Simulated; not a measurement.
## The substitutional impurity Ir_W in Na2WO4 (Fd-3m) at charge 0

One charge state (0) of a substitutional impurity in Na2WO4 (Fd-3m), run in a cell of 56 host atoms with 1 W taken out and 1 Ir put in.

Main program and level: unnamed code; plane-wave PAW DFT, PBEsol; relaxation and single points of a defect supercell.

## 1. The structure

The cell holds 56 atoms: 16 Na, 7 W, 1 Ir and 32 O. Its edges and angles: a = 9.109 Å, b = 9.109 Å, c = 9.109 Å, α = 90.0°, β = 90.0°, γ = 90.0°. It derives from Na2WO4 (space group Fd-3m). Nearest the centre at fractional (0.500, 0.500, 0.500): Ir24 at 0.00 Å, O53 at 1.79 Å, O42 at 1.79 Å, O47 at 1.79 Å, O52 at 1.79 Å, O32 at 3.75 Å, O25 at 3.75 Å, O26 at 3.75 Å.

Screening for the image-charge correction: ε∞ = 2.87, ε0 = 6.09, from a response run on this crystal (DFPT, PBEsol) at that run's own cell.

The cell's shortest repeat is 9.1 Å.

The total moment is held at 1 μB.

## 2. Relaxation, PBEsol

Random displacements of about 0.05 Å break the site symmetry at the start, so that the relaxation can reach a distorted minimum if there is one. Forces are taken at one point at (¼, ¼, ¼). The electron count is odd, so at least one spin is unpaired; this run locks the moment at 1 μB.

A first try with fixed occupations did not converge (60 cycles in all, 88 s). This run has a Fermi–Dirac width of 0.01 eV.

The input, q0_M1.relax_smeared/input.yaml:

```yaml
crystal:
  lattice:
    - [9.1091061, 0.0, 0.0]
    - [0.0, 9.1091061, 0.0]
    - [0.0, 0.0, 9.1091061]
  atoms:
    - { symbol: Na, position: [0.125, 0.375, 0.375] }
    - { symbol: Na, position: [0.125, 0.875, 0.875] }
    - { symbol: Na, position: [0.625, 0.375, 0.875] }
    - { symbol: Na, position: [0.625, 0.875, 0.375] }
    - { symbol: Na, position: [0.375, 0.125, 0.375] }
    - { symbol: Na, position: [0.375, 0.625, 0.875] }
    - { symbol: Na, position: [0.875, 0.125, 0.875] }
    - { symbol: Na, position: [0.875, 0.625, 0.375] }
    - { symbol: Na, position: [0.375, 0.375, 0.125] }
    - { symbol: Na, position: [0.375, 0.875, 0.625] }
    - { symbol: Na, position: [0.875, 0.375, 0.625] }
    - { symbol: Na, position: [0.875, 0.875, 0.125] }
    - { symbol: Na, position: [0.125, 0.125, 0.125] }
    - { symbol: Na, position: [0.125, 0.625, 0.625] }
    - { symbol: Na, position: [0.625, 0.125, 0.625] }
    - { symbol: Na, position: [0.625, 0.625, 0.125] }
    - { symbol: W, position: [0.25, 0.25, 0.75] }
    - { symbol: W, position: [0.25, 0.75, 0.25] }
    - { symbol: W, position: [0.75, 0.25, 0.25] }
    - { symbol: W, position: [0.75, 0.75, 0.75] }
    - { symbol: W, position: [0.0, 0.0, 0.5] }
    - { symbol: W, position: [0.0, 0.5, 0.0] }
    - { symbol: W, position: [0.5, 0.0, 0.0] }
    - { symbol: Ir, position: [0.5, 0.5, 0.5] }
    - { symbol: O, position: [0.36328797, 0.13671203, 0.63671203] }
    - { symbol: O, position: [0.36328797, 0.63671203, 0.13671203] }
    - { symbol: O, position: [0.86328797, 0.13671203, 0.13671203] }
    - { symbol: O, position: [0.86328797, 0.63671203, 0.63671203] }
    - { symbol: O, position: [0.13671203, 0.36328797, 0.63671203] }
    - { symbol: O, position: [0.13671203, 0.86328797, 0.13671203] }
    - { symbol: O, position: [0.63671203, 0.36328797, 0.13671203] }
    - { symbol: O, position: [0.63671203, 0.86328797, 0.63671203] }
    - { symbol: O, position: [0.13671203, 0.13671203, 0.86328797] }
    - { symbol: O, position: [0.13671203, 0.63671203, 0.36328797] }
    - { symbol: O, position: [0.63671203, 0.13671203, 0.36328797] }
    - { symbol: O, position: [0.63671203, 0.63671203, 0.86328797] }
    - { symbol: O, position: [0.36328797, 0.36328797, 0.86328797] }
    - { symbol: O, position: [0.36328797, 0.86328797, 0.36328797] }
    - { symbol: O, position: [0.86328797, 0.36328797, 0.36328797] }
    - { symbol: O, position: [0.86328797, 0.86328797, 0.86328797] }
    - { symbol: O, position: [0.38671203, 0.11328797, 0.11328797] }
    - { symbol: O, position: [0.38671203, 0.61328797, 0.61328797] }
    - { symbol: O, position: [0.88671203, 0.11328797, 0.61328797] }
    - { symbol: O, position: [0.88671203, 0.61328797, 0.11328797] }
    - { symbol: O, position: [0.11328797, 0.38671203, 0.11328797] }
    - { symbol: O, position: [0.11328797, 0.88671203, 0.61328797] }
    - { symbol: O, position: [0.61328797, 0.38671203, 0.61328797] }
    - { symbol: O, position: [0.61328797, 0.88671203, 0.11328797] }
    - { symbol: O, position: [0.11328797, 0.11328797, 0.38671203] }
    - { symbol: O, position: [0.11328797, 0.61328797, 0.88671203] }
    - { symbol: O, position: [0.61328797, 0.11328797, 0.88671203] }
    - { symbol: O, position: [0.61328797, 0.61328797, 0.38671203] }
    - { symbol: O, position: [0.38671203, 0.38671203, 0.38671203] }
    - { symbol: O, position: [0.38671203, 0.88671203, 0.88671203] }
    - { symbol: O, position: [0.88671203, 0.38671203, 0.88671203] }
    - { symbol: O, position: [0.88671203, 0.88671203, 0.38671203] }
  host:
    repeats: [1, 1, 1]
    atoms:
      - { symbol: Na, position: [0.125, 0.375, 0.375] }
      - { symbol: Na, position: [0.125, 0.875, 0.875] }
      # ... 54 more atoms of the perfect host
basis:
  ecutwfc: 420
  xc_grid: 2
hamiltonian:
  xc: pbesol
kpoints:
  mp_grid: { grid: [1, 1, 1], shift: [0.25, 0.25, 0.25] }
magnetization:
  spin_polarized: true
  initial_magnetization: 1
  spin_locking: { lock_magnetization: hard }
scf:
  occupations: { method: fermi_dirac, width: 0.01 }
  max_iter: 60
output:
  forces: true
  charged_corrections:
    epsilon: 2.87
    static_epsilon: 6.09
    defect_position: [0.5, 0.5, 0.5]
relax:
  f_tol: 0.02
  max_steps: 80
  random_displacement: { amplitude: 0.05, seed: 9296 }
checkpoint:
  write: "../q0_M1.relax_smeared.run"
  compress: false
  write_wavefunctions: true
  write_every: 100000
```

Launch:

```sh
dft run input.yaml --threads 4 --pin off --max-ram 7536MiB --backend cpu --events-out ev --progress --plain --runs-dir out
```

Numbers of over 12 decimals in the logs are rounded to 6 here.

What it wrote:

```text
[... repeated set-up lines and file paths are left out, and long positions are rounded to six places ...]
Engine: dft, aarch64-unknown-linux-gnu
Pseudopotentials: kind: paw
Pseudopotential: Na, paw, valence charge 9, recommended cutoff 420 eV (normal), Na.paw
Pseudopotential: W, paw, valence charge 14, recommended cutoff 420 eV (normal), W.paw
Pseudopotential: Ir, paw, valence charge 17, recommended cutoff 420 eV (normal), Ir.paw
Pseudopotential: O, paw, valence charge 6, recommended cutoff 420 eV (normal), O.paw
Functional definition: PBEsol
  exchange = pbesol_x
  correlation = pbesol_c
Crystal: 56 atoms, lattice volume = 755.835 Å³
Basis set: ecut = 420 eV, 14771 PW (Γ), exchange–correlation on 128×128×128 points (8 copies of the dense FFT grid, shifted against one another)
Bands: 282, of which v1, the nominal top of the filled ones, is band 226 counted from 1 (225 counted from 0)
Symmetry: 1 space group operations
k-points: 1
Non-local potential: Na, projectors of the file, l = 0: 3, l = 1: 2, l = 2: 1
Non-local potential: W, projectors of the file, l = 0: 3, l = 1: 2, l = 2: 2, l = 3: 1
Non-local potential: Ir, projectors of the file, l = 0: 3, l = 1: 2, l = 2: 2, l = 3: 1
Non-local potential: O, projectors of the file, l = 0: 2, l = 1: 2, l = 2: 1
PAW form: soft (Blöchl's): semilocal exchange-correlation on the pseudo side does not see the compensation charge
PAW frozen core: Na, regenerated for the run's functional, and the local potential with it (the file was generated under x = pbe(κ = 0.804, μ = 0.219515), c = pbe(β = 0.066725))
PAW frozen core: W, regenerated for the run's functional, and the local potential with it (the file was generated under x = pbe(κ = 0.804, μ = 0.219515), c = pbe(β = 0.066725))
PAW frozen core: Ir, regenerated for the run's functional, and the local potential with it (the file was generated under x = pbe(κ = 0.804, μ = 0.219515), c = pbe(β = 0.066725))
PAW frozen core: O, regenerated for the run's functional, and the local potential with it (the file was generated under x = pbe(κ = 0.804, μ = 0.219515), c = pbe(β = 0.066725))
PAW one-centre angular grid: Na, 110 points (default); XC on 64 Gauss nodes
PAW one-centre angular grid: W, 590 points (default); XC on 64 Gauss nodes
PAW one-centre angular grid: Ir, 590 points (default); XC on 64 Gauss nodes
PAW one-centre angular grid: O, 110 points (default); XC on 64 Gauss nodes
Initial density: superposition of atomic densities (chi_scale 0.1, normalization cell, long waves kept (reshape's long-wave potential 0.19 eV rms))
Starting moments: Σ|m| = 1 μB on 56 of 56 sites
Initial wavefunctions: pseudopotential atomic-orbital guess
Functional: x = pbesol(κ = 0.804, μ = 0.123457), c = pbesol(β = 0.046)
SCF iter   1: F=—  HF=-125153.072494 eV  |F-HF|=—  |Δ(HF+E_count)|=         —  Δρ=4.59e-2 (↑4.54e-2 ↓4.59e-2)  dr2=1.03e2  dr2_m=1.74e-1  M=1.000 μB ∫|m|=1.237 μB  β_m=0.30  ethr=3.10e-3  ⟨swp⟩=6.0  Hψ=1936  notcnv=0  defer=2
preconditioner: auto → Resta (q_TF=auto, 2.503 Å⁻¹)  ε∞=4.4  [insulator: Δε(μ)=0.025 eV  Ē_g=11.851 eV  σ=0.010 eV  W_gap=0.56  n_scr=202 (ndim 8)  ℏωp=21.7 eV  f_vac=0.000  D(μ)=49.97/eV (n_scr^D=514)  ε∞_Penn≈4.4]
spin=Collinear: Resta preconditioning applied to the charge; magnetization (m = ρ↑ − ρ↓) channel mixes plain (no charge-response kernel on spin).
SCF iter   2: F=—  HF=-125163.209779 eV  |F-HF|=—  |Δ(HF+E_count)|=    1.01e1  Δρ=3.07e-2 (↑3.07e-2 ↓3.03e-2)  dr2=4.74e1  dr2_m=1.25e-1  M=1.000 μB ∫|m|=1.029 μB  β_m=0.58  ethr=3.10e-3  ⟨swp⟩=3.0  Hψ=1032  notcnv=0  defer=98
SCF iter   3: F=—  HF=-125186.997896 eV  |F-HF|=—  |Δ(HF+E_count)|=    2.38e1  Δρ=9.39e-3 (↑9.39e-3 ↓9.22e-3)  dr2=5.38e0  dr2_m=9.91e-3  M=1.000 μB ∫|m|=1.059 μB  β_m=0.69  ethr=3.10e-3  ⟨swp⟩=3.0  Hψ=1453  notcnv=0  defer=104
SCF iter   4: F=—  HF=-125185.405791 eV  |F-HF|=—  |Δ(HF+E_count)|=    1.59e0  Δρ=4.10e-3 (↑4.10e-3 ↓4.05e-3)  dr2=7.19e-1  dr2_m=3.94e-3  M=1.000 μB ∫|m|=1.057 μB  β_m=0.81  ethr=1.19e-3  ⟨swp⟩=3.0  Hψ=770  notcnv=0  defer=104
SCF iter   5: F=—  HF=-125185.967273 eV  |F-HF|=—  |Δ(HF+E_count)|=   5.61e-1  Δρ=2.10e-3 (↑2.03e-3 ↓2.10e-3)  dr2=1.67e-1  dr2_m=8.70e-4  M=1.000 μB ∫|m|=1.045 μB  β_m=0.91  ethr=1.59e-4  ⟨swp⟩=3.0  Hψ=811  notcnv=0  defer=104
SCF iter   6: F=—  HF=-125185.949142 eV  |F-HF|=—  |Δ(HF+E_count)|=         —  Δρ=8.65e-4 (↑7.67e-4 ↓8.65e-4)  dr2=2.91e-2  dr2_m=4.29e-4  M=1.000 μB ∫|m|=1.042 μB  β_m=0.91  ethr=3.69e-5  ⟨swp⟩=3.0  Hψ=845  notcnv=0  defer=104
SCF iter   7: F=—  HF=-125185.963354 eV  |F-HF|=—  |Δ(HF+E_count)|=   1.42e-2  Δρ=3.97e-4 (↑3.04e-4 ↓3.97e-4)  dr2=1.10e-2  dr2_m=1.13e-4  M=1.000 μB ∫|m|=1.042 μB  β_m=0.95  ethr=6.45e-6  ⟨swp⟩=2.0  Hψ=920  notcnv=0  defer=104
SCF iter   8: F=—  HF=-125185.963890 eV  |F-HF|=—  |Δ(HF+E_count)|=   5.37e-4  Δρ=2.28e-4 (↑1.53e-4 ↓2.28e-4)  dr2=5.16e-3  dr2_m=5.60e-5  M=1.000 μB ∫|m|=1.042 μB  β_m=0.98  ethr=2.44e-6  ⟨swp⟩=2.0  Hψ=883  notcnv=0  defer=104
SCF iter   9: F=—  HF=-125185.963032 eV  |F-HF|=—  |Δ(HF+E_count)|=   8.58e-4  Δρ=1.08e-4 (↑1.08e-4 ↓1.05e-4)  dr2=1.99e-3  dr2_m=1.67e-6  M=1.000 μB ∫|m|=1.042 μB  β_m=0.99  ethr=1.14e-6  ⟨swp⟩=2.0  Hψ=937  notcnv=0  defer=104
SCF iter  10: F=—  HF=-125185.962711 eV  |F-HF|=—  |Δ(HF+E_count)|=   3.21e-4  Δρ=9.74e-5 (↑7.79e-5 ↓9.74e-5)  dr2=6.79e-4  dr2_m=1.86e-5  M=1.000 μB ∫|m|=1.042 μB  β_m=0.99  ethr=4.41e-7  ⟨swp⟩=2.0  Hψ=910  notcnv=0  defer=104
SCF iter  11: F=—  HF=-125185.962593 eV  |F-HF|=—  |Δ(HF+E_count)|=   1.18e-4  Δρ=7.86e-5 (↑3.73e-5 ↓7.86e-5)  dr2=2.15e-4  dr2_m=9.72e-6  M=1.000 μB ∫|m|=1.042 μB  β_m=1.00  ethr=1.50e-7  ⟨swp⟩=2.0  Hψ=786  notcnv=0  defer=104
SCF iter  12: F=—  HF=-125185.962548 eV  |F-HF|=—  |Δ(HF+E_count)|=   4.47e-5  Δρ=4.26e-5 (↑2.59e-5 ↓4.26e-5)  dr2=4.09e-5  dr2_m=2.07e-6  M=1.000 μB ∫|m|=1.042 μB  β_m=1.00  ethr=4.77e-8  ⟨swp⟩=2.0  Hψ=892  notcnv=0  defer=104
SCF iter  13: F=—  HF=-125185.962547 eV  |F-HF|=—  |Δ(HF+E_count)|=   1.09e-6  Δρ=1.72e-5 (↑1.51e-5 ↓1.72e-5)  dr2=8.45e-6  dr2_m=1.11e-7  M=1.000 μB ∫|m|=1.042 μB  β_m=1.00  ethr=9.07e-9  ⟨swp⟩=2.0  Hψ=1016  notcnv=0  defer=104
SCF iter  14: F=—  HF=-125185.962553 eV  |F-HF|=—  |Δ(HF+E_count)|=   5.66e-6  Δρ=9.19e-6 (↑4.41e-6 ↓9.19e-6)  dr2=1.36e-6  dr2_m=1.21e-7  M=1.000 μB ∫|m|=1.042 μB  β_m=1.00  ethr=1.87e-9  ⟨swp⟩=2.0  Hψ=1016  notcnv=0  defer=104
SCF iter  15: F=—  HF=-125185.962554 eV  |F-HF|=—  |Δ(HF+E_count)|=   5.51e-7  Δρ=2.25e-5 (↑3.02e-6 ↓2.25e-5)  dr2=1.88e-6  dr2_m=8.56e-7  M=1.000 μB ∫|m|=1.042 μB  β_m=1.00  ethr=3.01e-10  ⟨swp⟩=1.0  Hψ=1588  notcnv=0
[...]
relax step   1: F+E_penalty+E_count = -125185.96255340 eV  Δ(F+E_penalty+E_count) = +0.000e0 eV  max|allowed force component| = 3.805e0 eV/Å  Δτ_max = 0.0000 Å  (17 SCF iters, dr2 threshold 1.00e-5 eV, accepted)
[... the SCF cycles and remarks between the steps are left out from here to the last step ...]
relax step   2: F+E_penalty+E_count = -125187.00873113 eV  Δ(F+E_penalty+E_count) = -1.046e0 eV  max|allowed force component| = 4.146e-1 eV/Å  Δτ_max = 0.0883 Å  (11 SCF iters, dr2 threshold 1.00e-4 eV, accepted)
relax step   3: F+E_penalty+E_count = -125187.04597916 eV  Δ(F+E_penalty+E_count) = -3.725e-2 eV  max|allowed force component| = 5.712e-1 eV/Å  Δτ_max = 0.2000 Å  (8 SCF iters, dr2 threshold 1.07e-5 eV, accepted)
relax step   4: F+E_penalty+E_count = -125187.11934139 eV  Δ(F+E_penalty+E_count) = -7.336e-2 eV  max|allowed force component| = 1.997e-1 eV/Å  Δτ_max = 0.1827 Å  (9 SCF iters, dr2 threshold 2.04e-5 eV, accepted)
relax step   5: F+E_penalty+E_count = -125187.12846957 eV  Δ(F+E_penalty+E_count) = -9.128e-3 eV  max|allowed force component| = 8.906e-1 eV/Å  Δτ_max = 0.0935 Å  (8 SCF iters, dr2 threshold 4.88e-6 eV, accepted)
relax step   6: F+E_penalty+E_count = -125187.11742279 eV  Δ(F+E_penalty+E_count) = +1.105e-2 eV  max|allowed force component| = 1.786e-1 eV/Å  Δτ_max = 0.1773 Å  (6 SCF iters, dr2 threshold 9.70e-5 eV, rejected (line search))
relax step   7: F+E_penalty+E_count = -125187.15826464 eV  Δ(F+E_penalty+E_count) = -2.980e-2 eV  max|allowed force component| = 3.600e-2 eV/Å  Δτ_max = 0.0740 Å  (9 SCF iters, accepted)
relax step   8: F+E_penalty+E_count = -125187.15841796 eV  Δ(F+E_penalty+E_count) = -1.533e-4 eV  max|allowed force component| = 3.205e-2 eV/Å  Δτ_max = 0.0429 Å  (7 SCF iters, accepted)
SCF iter   1: F=—  HF=-125187.157166 eV  |F-HF|=—  |Δ(HF+E_count)|=         —  Δρ=7.59e-4 (↑5.91e-4 ↓7.59e-4)  dr2=2.80e-3  dr2_m=5.41e-4  M=1.000 μB ∫|m|=1.083 μB  β_m=0.65  ethr=5.83e-6  ⟨swp⟩=5.5  Hψ=1371  notcnv=0  defer=100
SCF iter   2: F=—  HF=-125187.159467 eV  |F-HF|=—  |Δ(HF+E_count)|=   2.30e-3  Δρ=2.70e-4 (↑2.25e-4 ↓2.70e-4)  dr2=4.37e-4  dr2_m=9.46e-5  M=1.000 μB ∫|m|=1.083 μB  β_m=0.65  ethr=6.20e-7  ⟨swp⟩=2.0  Hψ=916  notcnv=0  defer=100
SCF iter   3: F=—  HF=-125187.159612 eV  |F-HF|=—  |Δ(HF+E_count)|=   1.45e-4  Δρ=3.57e-5 (↑3.57e-5 ↓2.70e-5)  dr2=2.00e-5  dr2_m=1.43e-6  M=1.000 μB ∫|m|=1.083 μB  β_m=0.73  ethr=9.69e-8  ⟨swp⟩=2.0  Hψ=995  notcnv=0  defer=100
SCF iter   4: F=—  HF=-125187.159622 eV  |F-HF|=—  |Δ(HF+E_count)|=   1.01e-5  Δρ=1.24e-5 (↑1.01e-5 ↓1.24e-5)  dr2=3.62e-6  dr2_m=6.35e-8  M=1.000 μB ∫|m|=1.083 μB  β_m=0.80  ethr=4.44e-9  ⟨swp⟩=2.0  Hψ=999  notcnv=0  defer=100
SCF iter   5: F=—  HF=-125187.159626 eV  |F-HF|=—  |Δ(HF+E_count)|=   3.64e-6  Δρ=4.53e-6 (↑4.53e-6 ↓4.48e-6)  dr2=5.66e-7  dr2_m=1.38e-8  M=1.000 μB ∫|m|=1.083 μB  β_m=0.90  ethr=8.03e-10  ⟨swp⟩=2.0  Hψ=999  notcnv=0  defer=100
SCF iter   6: F=—  HF=-125187.159626 eV  |F-HF|=—  |Δ(HF+E_count)|=   4.14e-7  Δρ=1.06e-6 (↑1.06e-6 ↓9.11e-7)  dr2=2.70e-8  dr2_m=5.76e-10  M=1.000 μB ∫|m|=1.083 μB  β_m=0.95  ethr=1.25e-10  ⟨swp⟩=2.0  Hψ=999  notcnv=0  defer=100
SCF iter   7: F=-125187.159626 eV  HF=-125187.159626 eV  |F-HF|=1.66e-8  |Δ(HF+E_count)|=   8.44e-9  Δρ=7.76e-7 (↑6.65e-7 ↓7.76e-7)  dr2=1.99e-8  dr2_m=2.27e-10  M=1.000 μB ∫|m|=1.083 μB  ethr=5.99e-12  ⟨swp⟩=1.5  Hψ=1492  notcnv=0
SCF 9 converged in 7 iterations: F = -125187.159626 eV  dr2 = 1.99e-8
relax step   9: F+E_penalty+E_count = -125187.15962597 eV  Δ(F+E_penalty+E_count) = -1.208e-3 eV  max|allowed force component| = 9.246e-3 eV/Å  Δτ_max = 0.0235 Å  (7 SCF iters, accepted)
NSCF: frozen V_eff on 1 k-points
the band table was solved once a step of the walk had ended and its energy, with any forces and stress, was formed, with the checks that follow a solve (2133 applications of the Hamiltonian). They found nothing against the state; [...]
SCF converged after 7 iterations
Stability checked in part: among states of this total moment the steps that led to this state did not find it unstable. No probe was made; neither looks for a lower state of another moment (fixed_total_moment; see scf.lower_state_search)
Magnetization: 1.0000 μB (226.0000 up, 225.0000 down)
Absolute magnetization: 1.0844 μB (∫|ρ↑−ρ↓|, with the PAW one-centre terms)
Spin contamination: 0.0022 ħ² per cell (⟨S²⟩ above its minimum at these occupations)
Per-site moments (μB) at R_I (Å): [(0.000929217, 0.967722), (4.509780239601359e-6, 0.982470), (0.000945491, 0.967479), [... 53 left out ...]
Free energy (F): -125187.159626 eV
Harris-Foulkes:  -125187.159626 eV  (|F-HF|=1.66e-8)
Internal energy: -125187.159626 eV  (E = F + TS)
E sigma→0 (E₀):  -125187.159626 eV
Entropy (-TS):   -0.000000 eV (-0.000 meV/atom)
Fermi energy:    7.006331 (↑ 7.268292, ↓ 7.006331) eV
--- Per-component energies (eV) ---
  E_band       = -5915.485579
  E_kinetic    = 11259.453485
  E_local      = -41150.157909  (includes V_loc(G=0)·N_el)
  E_nonlocal   = 3496.743762
  E_hartree    = 14540.615476
  E_xc         = -5048.329699
  E_vxc        = -5726.560524  (∫ρ·V_xc dr)
  E_paw        = -77062.882089  (= ΣΔE_a)
  E_vpaw       = -2876.267786  (= ΣTr[D̂ρ^β])
  E_aug_tail   = 0.079172  (compensation charges beyond the density's cutoff)
  E_ewald      = -31226.503967
  E_core_change = 3.822143  (= ΣΔE_core)
  E_smearing   = -0.000000  (= −TS)
  E_closure    = 0.000000  (closes the sum)
  Σ components = -125187.159626   (vs F -125187.159626, Δ=0.00e0)
--- Forces (eV/Å), atoms counted from 1 ---
  atom   1  Na     0.00025796     0.00092920     0.00035780
  atom   2  Na     0.00012839     0.00017444    -0.00047820
  [... 21 atoms left out ...]
  atom  24  Ir     0.00595179    -0.00073856    -0.00904833
  atom  25  O      0.00222632     0.00075111    -0.00277466
  atom  26  O     -0.00058980    -0.00027458     0.00059728
  [... 5 atoms left out ...]
  atom  32  O      0.00021071    -0.00025508    -0.00046740
  [... 1 atom left out ...]
  atom  34  O      0.00037619    -0.00027946    -0.00108781
  atom  35  O     -0.00077548     0.00086859     0.00061539
  [... 6 atoms left out ...]
  atom  42  O     -0.00114457     0.00251002     0.00214859
  [... 4 atoms left out ...]
  atom  47  O     -0.00223496    -0.00174472     0.00151922
  [... 4 atoms left out ...]
  atom  52  O     -0.00322005    -0.00161687     0.00067370
  atom  53  O      0.00030554    -0.00019790     0.00164719
  [... 3 atoms left out ...]
  max |Σ_I F_I| component: 6.72e-5 eV/Å
--- Band table (eV) ---
  k-point 0 ↑: bands = ["-88.1996", "-68.4811", "-68.4775", "-68.4775", [... 274 left out ...] "14.4808", "14.7053", "14.7826", "14.8356"]
  k-point 0 ↓: bands = ["-87.9293", "-68.4811", "-68.4774", "-68.4774", [... 274 left out ...] "14.4859", "14.7167", "14.7903", "14.8381"]
--- Relaxed structure (9 steps of the walk, 8 accepted, 0 SCFs on fresh bases) ---
  F+E_penalty+E_count = -125187.15962597 eV   max|allowed force component| = 9.246e-3 eV/Å
  atoms:
    - { symbol: Na, position: [0.122314, 0.375399, 0.375206] }
    - { symbol: Na, position: [0.124866, 0.874617, 0.875599] }
    [... 21 atoms left out ...]
    - { symbol: Ir, position: [0.499830, 0.499643, 0.500403] }
    - { symbol: O, position: [0.364803, 0.138355, 0.635561] }
    - { symbol: O, position: [0.363023, 0.637230, 0.135840] }
    [... 5 atoms left out ...]
    - { symbol: O, position: [0.635157, 0.860905, 0.635540] }
    [... 1 atom left out ...]
    - { symbol: O, position: [0.135478, 0.637217, 0.363441] }
    - { symbol: O, position: [0.635162, 0.138386, 0.365171] }
    [... 6 atoms left out ...]
    - { symbol: O, position: [0.378670, 0.599423, 0.621960] }
    [... 4 atoms left out ...]
    - { symbol: O, position: [0.621462, 0.399939, 0.621686] }
    [... 4 atoms left out ...]
    - { symbol: O, position: [0.621516, 0.599376, 0.379212] }
    - { symbol: O, position: [0.378674, 0.399776, 0.378953] }
    [... 3 atoms left out ...]
```

Elapsed: 4.3 min, on 4 threads of Arm Neoverse V1, shared host; peak memory 2.5 GiB.

The steps of the relaxation:

| step | energy less that of the first step (eV) | largest force component (eV/Å) |
| --- | --- | --- |
| 1 | 0.0000 | 3.8047 |
| 2 | -1.0462 | 0.4146 |
| 3 | -1.0834 | 0.5712 |
| 4 | -1.1568 | 0.1997 |
| 5 | -1.1659 | 0.8906 |
| 6 | -1.1549 | 0.1786 |
| 7 | -1.1957 | 0.0360 |
| 8 | -1.1959 | 0.0320 |
| 9 | -1.1971 | 0.0092 |

Relaxation step 6 was tried and not accepted.

The atoms that moved most (Å, from the sites as typed, ahead of the random displacement, the mean shift of all atoms taken out):

| atom | dx | dy | dz | length |
| --- | --- | --- | --- | --- |
| O42 | -0.074 | -0.123 | 0.075 | 0.162 |
| O52 | 0.075 | -0.124 | -0.072 | 0.162 |
| O47 | 0.074 | 0.123 | 0.073 | 0.161 |
| O53 | -0.073 | 0.122 | -0.074 | 0.161 |
| O32 | -0.014 | -0.019 | -0.014 | 0.028 |
| O38 | 0.014 | -0.019 | 0.014 | 0.028 |
| O35 | -0.014 | 0.018 | 0.013 | 0.027 |
| O25 | 0.014 | 0.018 | -0.014 | 0.027 |

The largest force component ends at 0.0092 eV/Å, within the tolerance of 0.02 eV/Å. The energy fell by 1.20 eV, counted from the randomly displaced start.

Neighbours of Ir24 at the end:

| atom | distance (Å) |
| --- | --- |
| O53 | 1.808 |
| O42 | 1.808 |
| O52 | 1.809 |
| O47 | 1.809 |
| O38 | 3.722 |
| O25 | 3.723 |
| O32 | 3.723 |
| O35 | 3.724 |
| O34 | 3.761 |
| O29 | 3.761 |
| O26 | 3.762 |
| O37 | 3.762 |
| Na10 | 3.763 |
| O31 | 3.763 |
| O36 | 3.763 |
| Na15 | 3.763 |

[end of part 1 of 2]

[Logs are printed without paths, hosts, clocks, repeated set-up lines and the standing remarks that a program may print on its own settings, such as how far it seeks lower states.]

[Hosts, paths, dates, database ids (printed as entryN), source tags and the programs' standing remarks are cut or masked in the printed files.]

[A defect's name tells the site on which it was built; relaxed atoms can leave that site.]

[For some hosts the program warned that the k-mesh of the response run may be too coarse for force constants and the static dielectric constant; such warnings are not shown here.]
